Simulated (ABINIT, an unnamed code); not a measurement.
# TlCl (Fm-3m): from the cell to the phonon bands, part 3 of 4

How does TlCl (Fm-3m) vibrate, and is this structure a minimum?

ABINIT 10.8.3; DFT LDA, scalar-relativistic, plane waves, HGH norm-conserving pseudopotentials.

So far, lowest frequency on the path (cm⁻¹): step 8 (interpolated phonon bands) -47.6. The relaxed cell has a = 6.109 Å (conventional setting).

## (9) Density of states

Sums over the zone need many more wavevectors than were solved, so the interpolation is sampled on a dense mesh.

Contents of anaddb.abi:

```
ddb_filepath "all_DDB"
output_file "anaddb.abo"
outdata_prefix "anaddb"
ifcflag 1
ngqpt 2 2 2
nqshft 1
q1shft 0.0 0.0 0.0
asr 1
chneut 1
dipdip 1
dipquad 0
quadquad 0
prtdos 2
ng2qpt 13 13 13
dosdeltae 4.5563e-06
ntemper 11
temperinc 100.0
tempermin 0.0
```

The run is started by

```console
$ OMP_NUM_THREADS=1 anaddb anaddb.abi > anaddb.log
```

anaddb.abo, the main output file:

```text
-outvars_anaddb: echo values of input variables ----------------------

 Flags :
     ifcflag         1
 Miscellaneous information :
         asr         1
 Interatomic Force Constants Inputs :
      dipdip         1
     dipquad         0
    quadquad         0
      ifcana         0
      ifcout         0
 Description of grid 1 :
        brav         1
       ngqpt         2         2         2
      nqshft         1
      q1shft
                     0.00000000E+00  0.00000000E+00  0.00000000E+00
 Phonon DOS information :
   dosdeltae  4.55630000E-06
    dossmear  4.55633525E-06
 Description of grid 2 (Fourier interp. or BZ sampling):
      ng2qpt        13        13        13
      ngrids         4
      q2shft         0.00000000E+00  0.00000000E+00  0.00000000E+00

================================================================================

 read the DDB information and perform some checks

  ==== Info on the Cryst% object ====
 Real(R)+Recip(G) space primitive vectors, cartesian coordinates (Bohr,Bohr^-1):
 R(1)= -5.7722475  0.0000000  5.7722475  G(1)= -0.0866214 -0.0866214  0.0866214
 R(2)=  0.0000000  5.7722475  5.7722475  G(2)=  0.0866214  0.0866214  0.0866214
 R(3)= -5.7722475  5.7722475  0.0000000  G(3)= -0.0866214  0.0866214 -0.0866214
 Unit cell volume ucvol=  3.8464919E+02 bohr^3
 Angles (23,13,12)=  6.00000000E+01  6.00000000E+01  6.00000000E+01 degrees
 Time-reversal symmetry is present
 Reduced atomic positions [iatom, xred, symbol]:
    1)    0.0000000  0.0000000  0.0000000  Tl
    2)    0.5000000  0.5000000  0.5000000  Cl

 DDB file with 3 blocks has been read.

================================================================================

 Dielectric Tensor and Effective Charges

 anaddb : Zero the imaginary part of the Dynamical Matrix at Gamma,
   and impose the ASR on the effective charges

 The violation of the charge neutrality conditions
 by the effective charges is as follows :
    atom        electric field
 displacement     direction
       1               1       -0.024113        0.000000
       1               2       -0.000000        0.000000
       1               3        0.000000        0.000000
       2               1       -0.000000        0.000000
       2               2       -0.024113        0.000000
       2               3        0.000000        0.000000
       3               1        0.000000        0.000000
       3               2       -0.000000        0.000000
       3               3       -0.024113        0.000000

 Effective charge tensors after
 imposition of the charge neutrality (if requested by user),
 and eventual restriction to some part :
   atom    displacement
         1         1    1.976420E+00    9.393728E-17   -9.380052E-17
         1         2    9.393728E-17    1.976420E+00   -9.407404E-17
         1         3   -9.393728E-17    9.393728E-17    1.976420E+00
         2         1   -1.976420E+00   -9.393728E-17    9.380052E-17
         2         2   -9.393728E-17   -1.976420E+00    9.407404E-17
         2         3    9.393728E-17   -9.393728E-17   -1.976420E+00
 Now, the imaginary part of the dynamical matrix is zeroed

================================================================================

 Calculation of the interatomic forces

       Homogeneous q point set in the B.Z.
 Grid q points  :        8
  1)   0.00000000E+00  0.00000000E+00  0.00000000E+00
  2)   5.00000000E-01  0.00000000E+00  0.00000000E+00
  3)   0.00000000E+00  5.00000000E-01  0.00000000E+00
  4)   5.00000000E-01  5.00000000E-01  0.00000000E+00
  5)   0.00000000E+00  0.00000000E+00  5.00000000E-01
  6)   5.00000000E-01  0.00000000E+00  5.00000000E-01
  7)   0.00000000E+00  5.00000000E-01  5.00000000E-01
  8)   5.00000000E-01  5.00000000E-01  5.00000000E-01

 The interatomic forces have been obtained

================================================================================

 Calculation of phonon density of states

 Average speed of sound partial sums:     0.7716467655E-03 (at units)
-                                   =           1.6881 [km/s]

 Debye frequency from partial sums:     0.4135683118E-03 (Ha)
-                                 =     0.2721148771E+01 (THz)
-Debye temperature from partial sums:     0.1305945439E+03 (K)

 Average speed of sound:     0.9063639807E-04 (at units)
-                      =           0.1983 [km/s]

 Debye frequency from DOS:     0.4857707413E-04 (Ha)
-                        =     0.3196217936E+00 (THz)
-Debye temperature from DOS:     0.1533942679E+02 (K)

-
```

Numbers from this step:

| Property | Result |
| --- | --- |
| share of modes beyond 3i cm⁻¹ on the dense interpolated mesh | 0.0028 |

The phonon density of states has structure finer than the step of the table below, so its rows give means over 5 cm⁻¹, whole bins alone (the curve runs from -77.6 to 190 cm⁻¹). Peaks (cm⁻¹: height): 32.4: 0.298, 58.4: 0.0611, 97.4: 0.0779.

Tetrahedra. Phonon density of states against wavenumber; means over each step:

```tsv
wavenumber (cm⁻¹)	phonon density of states (1/cm⁻¹/cell)
-45	0
-40	1.3e-4
-35	2.5e-4
-30	3.1e-4
-25	3.8e-4
-20	4.5e-4
-15	5.3e-4
-10	6.3e-4
-5	7.4e-4
0	8.7e-4
5	0.00111
10	0.00157
15	0.00442
20	0.0109
25	0.0262
30	0.130
35	0.160
40	0.0824
45	0.0186
50	0.0335
55	0.0542
60	0.0507
65	0.0311
70	0.0220
75	0.0208
80	0.0316
85	0.0397
90	0.0485
95	0.0678
100	0.0713
105	0.0603
110	0.0532
115	0.0350
120	0.0218
125	0.0124
130	0.0129
135	0.0141
140	0.0150
145	0.0166
150	0.0195
155	0.0223
160	0.00245
165	0
```

## (10) Zone-centre analysis

anaddb reads the merged derivatives, imposes the acoustic sum rule and charge neutrality, and adds the LO-TO term along chosen directions.

Contents of anaddb.abi:

```
ddb_filepath "gamma_DDB"
output_file "anaddb.abo"
outdata_prefix "anaddb"
asr 1
chneut 1
enunit 2
eivec 1
nph1l 1
qph1l 0.0 0.0 0.0 1.0
dieflag 1
nph2l 3
qph2l 
    1.0 0.0 0.0 0.0
    0.0 0.0 1.0 0.0
    1.0 1.0 1.0 0.0
```

Contents of mrgddb.in:

```
gamma_DDB
merged
2
dfpt_gammao_DS2_DDB
gso_DDB
```

The run is started by

```console
$ mrgddb < mrgddb.in > mrgddb.log
$ OMP_NUM_THREADS=1 anaddb anaddb.abi > anaddb.log
```

anaddb.abo, the main output file:

```text
[banners, grids, parts of the stress and lines that vanish by symmetry left out]
-outvars_anaddb: echo values of input variables ----------------------

 Flags :
[...]
Dielectric Tensor and Effective Charges
[...]
Effective charge tensors after
[...]
Phonon wavevector (reduced coordinates) :  0.00000  0.00000  0.00000
 Phonon energies in Hartree :
[...]
Phonon energies in meV     :
-  0.000000E+00  0.000000E+00  0.000000E+00  9.546627E+00  9.546627E+00
-  9.546627E+00
 Phonon frequencies in cm-1    :
-  0.000000E+00  0.000000E+00  0.000000E+00  7.699874E+01  7.699874E+01
-  7.699874E+01
 Phonon frequencies in Thz     :
-  0.000000E+00  0.000000E+00  0.000000E+00  2.308364E+00  2.308364E+00
-  2.308364E+00
 Phonon energies in Kelvin  :
-  0.000000E+00  0.000000E+00  0.000000E+00  1.107840E+02  1.107840E+02
-  1.107840E+02
[...]
-  1  0.00000000E+00  0.00000000E+00  1.51238603E-03
-     0.00000000E+00  0.00000000E+00  0.00000000E+00
-  2  0.00000000E+00  0.00000000E+00  1.51238855E-03
-     0.00000000E+00  0.00000000E+00  0.00000000E+00
[...]
-  1  0.00000000E+00  1.51238603E-03  0.00000000E+00
-     0.00000000E+00  0.00000000E+00  0.00000000E+00
-  2  0.00000000E+00  1.51238855E-03  0.00000000E+00
-     0.00000000E+00  0.00000000E+00  0.00000000E+00
[...]
-  1  1.51238603E-03  0.00000000E+00  0.00000000E+00
-     0.00000000E+00  0.00000000E+00  0.00000000E+00
-  2  1.51238855E-03  0.00000000E+00  0.00000000E+00
-     0.00000000E+00  0.00000000E+00  0.00000000E+00
[...]
-  1  0.00000000E+00  0.00000000E+00 -6.29890901E-04
-     0.00000000E+00  0.00000000E+00  0.00000000E+00
-  2  0.00000000E+00  1.01708807E-07  3.63128806E-03
-     0.00000000E+00  0.00000000E+00  0.00000000E+00
[...]
-  1  0.00000000E+00 -6.29890901E-04  0.00000000E+00
-     0.00000000E+00  0.00000000E+00  0.00000000E+00
-  2  0.00000000E+00  3.63128806E-03 -1.01708808E-07
-     0.00000000E+00  0.00000000E+00  0.00000000E+00
[...]
-  1  6.29890901E-04  0.00000000E+00  0.00000000E+00
-     0.00000000E+00  0.00000000E+00  0.00000000E+00
-  2 -3.63128806E-03  0.00000000E+00  0.00000000E+00
-     0.00000000E+00  0.00000000E+00  0.00000000E+00
[...]
-     1          0.000000    -0.000000    -0.000002     0.000002
-     2          0.000000    -0.000002     0.000000     0.000002
-     3         -0.000002    -0.000000     0.000000     0.000002
-     4          0.000000    -0.000064    -2.285130     2.285130
-     5          0.000019    -2.285130     0.000064     2.285130
-     6          2.285130     0.000019     0.000000     2.285130
[...]
-   1     Real    0.0000E+00  0.0000E+00  0.0000E+00  0.0000E+00  0.0000E+00  0.0000E+00  0.0000E+00
[...]
-   2     Real    0.0000E+00  0.0000E+00  0.0000E+00  0.0000E+00  0.0000E+00  0.0000E+00  0.0000E+00
[...]
-   3     Real    0.0000E+00  0.0000E+00  0.0000E+00  0.0000E+00  0.0000E+00  0.0000E+00  0.0000E+00
[...]
-   4     Real    0.0000E+00  5.5643E-14  7.0928E-05  0.0000E+00 -3.8940E-12  1.9866E-09  7.0928E-05
[...]
-   5     Real    0.0000E+00  7.0928E-05  5.5643E-14 -5.8657E-10  1.6429E-14 -1.9866E-09  7.0928E-05
[...]
-   6     Real    7.0928E-05  0.0000E+00  0.0000E+00  5.8657E-10  3.8776E-12  0.0000E+00  7.0928E-05
[...]
Phonon at Gamma, with non-analyticity in the
[...]
Phonon energies in Hartree :
[...]
Phonon energies in meV     :
-  0.000000E+00  0.000000E+00  0.000000E+00  9.546627E+00  9.546627E+00
-  1.957425E+01
 Phonon frequencies in cm-1    :
-  0.000000E+00  0.000000E+00  0.000000E+00  7.699874E+01  7.699874E+01
-  1.578770E+02
 Phonon frequencies in Thz     :
-  0.000000E+00  0.000000E+00  0.000000E+00  2.308364E+00  2.308364E+00
-  4.733032E+00
 Phonon energies in Kelvin  :
-  0.000000E+00  0.000000E+00  0.000000E+00  1.107840E+02  1.107840E+02
-  2.271497E+02
[...]
-  1  0.00000000E+00  0.00000000E+00  1.51238603E-03
-     0.00000000E+00  0.00000000E+00  0.00000000E+00
-  2  0.00000000E+00  0.00000000E+00  1.51238855E-03
-     0.00000000E+00  0.00000000E+00  0.00000000E+00
[...]
Phonon at Gamma, with non-analyticity in the
[...]
Phonon energies in Hartree :
[...]
Phonon energies in meV     :
-  0.000000E+00  0.000000E+00  0.000000E+00  9.546627E+00  9.546627E+00
-  1.957425E+01
 Phonon frequencies in cm-1    :
-  0.000000E+00  0.000000E+00  0.000000E+00  7.699874E+01  7.699874E+01
-  1.578770E+02
 Phonon frequencies in Thz     :
-  0.000000E+00  0.000000E+00  0.000000E+00  2.308364E+00  2.308364E+00
-  4.733032E+00
 Phonon energies in Kelvin  :
-  0.000000E+00  0.000000E+00  0.000000E+00  1.107840E+02  1.107840E+02
-  2.271497E+02
[...]
Phonon at Gamma, with non-analyticity in the
[...]
Phonon energies in Hartree :
[...]
Phonon energies in meV     :
-  0.000000E+00  0.000000E+00  0.000000E+00  9.546627E+00  9.546627E+00
-  1.957425E+01
 Phonon frequencies in cm-1    :
-  0.000000E+00  0.000000E+00  0.000000E+00  7.699874E+01  7.699874E+01
-  1.578770E+02
 Phonon frequencies in Thz     :
-  0.000000E+00  0.000000E+00  0.000000E+00  2.308364E+00  2.308364E+00
-  4.733032E+00
 Phonon energies in Kelvin  :
-  0.000000E+00  0.000000E+00  0.000000E+00  1.107840E+02  1.107840E+02
-  2.271497E+02
[...]
-  1  3.04055542E-06 -1.51235600E-03 -9.04828697E-06
-     0.00000000E+00  0.00000000E+00  0.00000000E+00
-  2  3.04120420E-06 -1.51235788E-03 -9.04765837E-06
-     0.00000000E+00  0.00000000E+00  0.00000000E+00
[...]
-  1  1.51238139E-03  3.02720640E-06  2.27164549E-06
-     0.00000000E+00  0.00000000E+00  0.00000000E+00
-  2  1.51238327E-03  3.02656803E-06  2.27100586E-06
-     0.00000000E+00  0.00000000E+00  0.00000000E+00
[...]
-  1  6.66682427E-05  4.08308022E-04 -4.74976264E-04
-     0.00000000E+00  0.00000000E+00  0.00000000E+00
-  2 -3.84338928E-04 -2.35387436E-03  2.73821329E-03
-     0.00000000E+00  0.00000000E+00  0.00000000E+00
[...]
-  1  5.09964420E-04 -3.12718602E-04 -1.97245818E-04
-     0.00000000E+00  0.00000000E+00  0.00000000E+00
-  2 -2.93991818E-03  1.80280636E-03  1.13711181E-03
-     0.00000000E+00  0.00000000E+00  0.00000000E+00
[...]
Direction                     Dielectric constant
[...]
0.00000   0.00000   1.00000     24.70201879
   1.00000   1.00000   1.00000     24.70201879
-
```

Numbers from this step:

```
highest optical zone-centre mode (no LO-TO term) : 77 cm⁻¹
lowest optical zone-centre mode                  : 77 cm⁻¹
mean static dielectric constant                  : 24.70
highest mode moved by the LO-TO term             : 157.9 cm⁻¹
```

No LO-TO term; unit eigenvectors of the mass-weighted matrix, from anaddb's displacements. The modes at Γ (shares of kinetic energy by element, %):

```tsv
mode	frequency (cm⁻¹)	symmetry	Tl %	Cl %
1	0.0	acoustic	85	15
2	0.0	acoustic	85	15
3	0.0	acoustic	85	15
4	77.0	T1u	15	85
5	77.0	T1u	15	85
6	77.0	T1u	15	85
```

Displacements in mode 4 (77.0 cm⁻¹), the largest set to 1:
```
Tl1  0.00  0.00 -0.17
Cl2  0.00  0.00  1.00
```

Trace of the oscillator strength, degenerate modes summed. Infrared lines, with heights relative to the strongest:

```tsv
position (cm⁻¹)	lines merged	IR intensity, relative
77	3	100
```

Static dielectric tensor (ions relaxed, fixed cell):

```
24.70  0.00  0.00
 0.00 24.70  0.00
 0.00  0.00 24.70
```

(Continued in part 4 of 4.)

[Host names and launcher messages were left out of these logs when they were recorded.]

[Logs are printed without paths, hosts, clocks, repeated set-up lines and the standing remarks that a program may print on its own settings, such as how far it seeks lower states.]

[Hosts, paths, dates, database ids (printed as entryN), source tags and the programs' standing remarks are cut or masked in the printed files.]
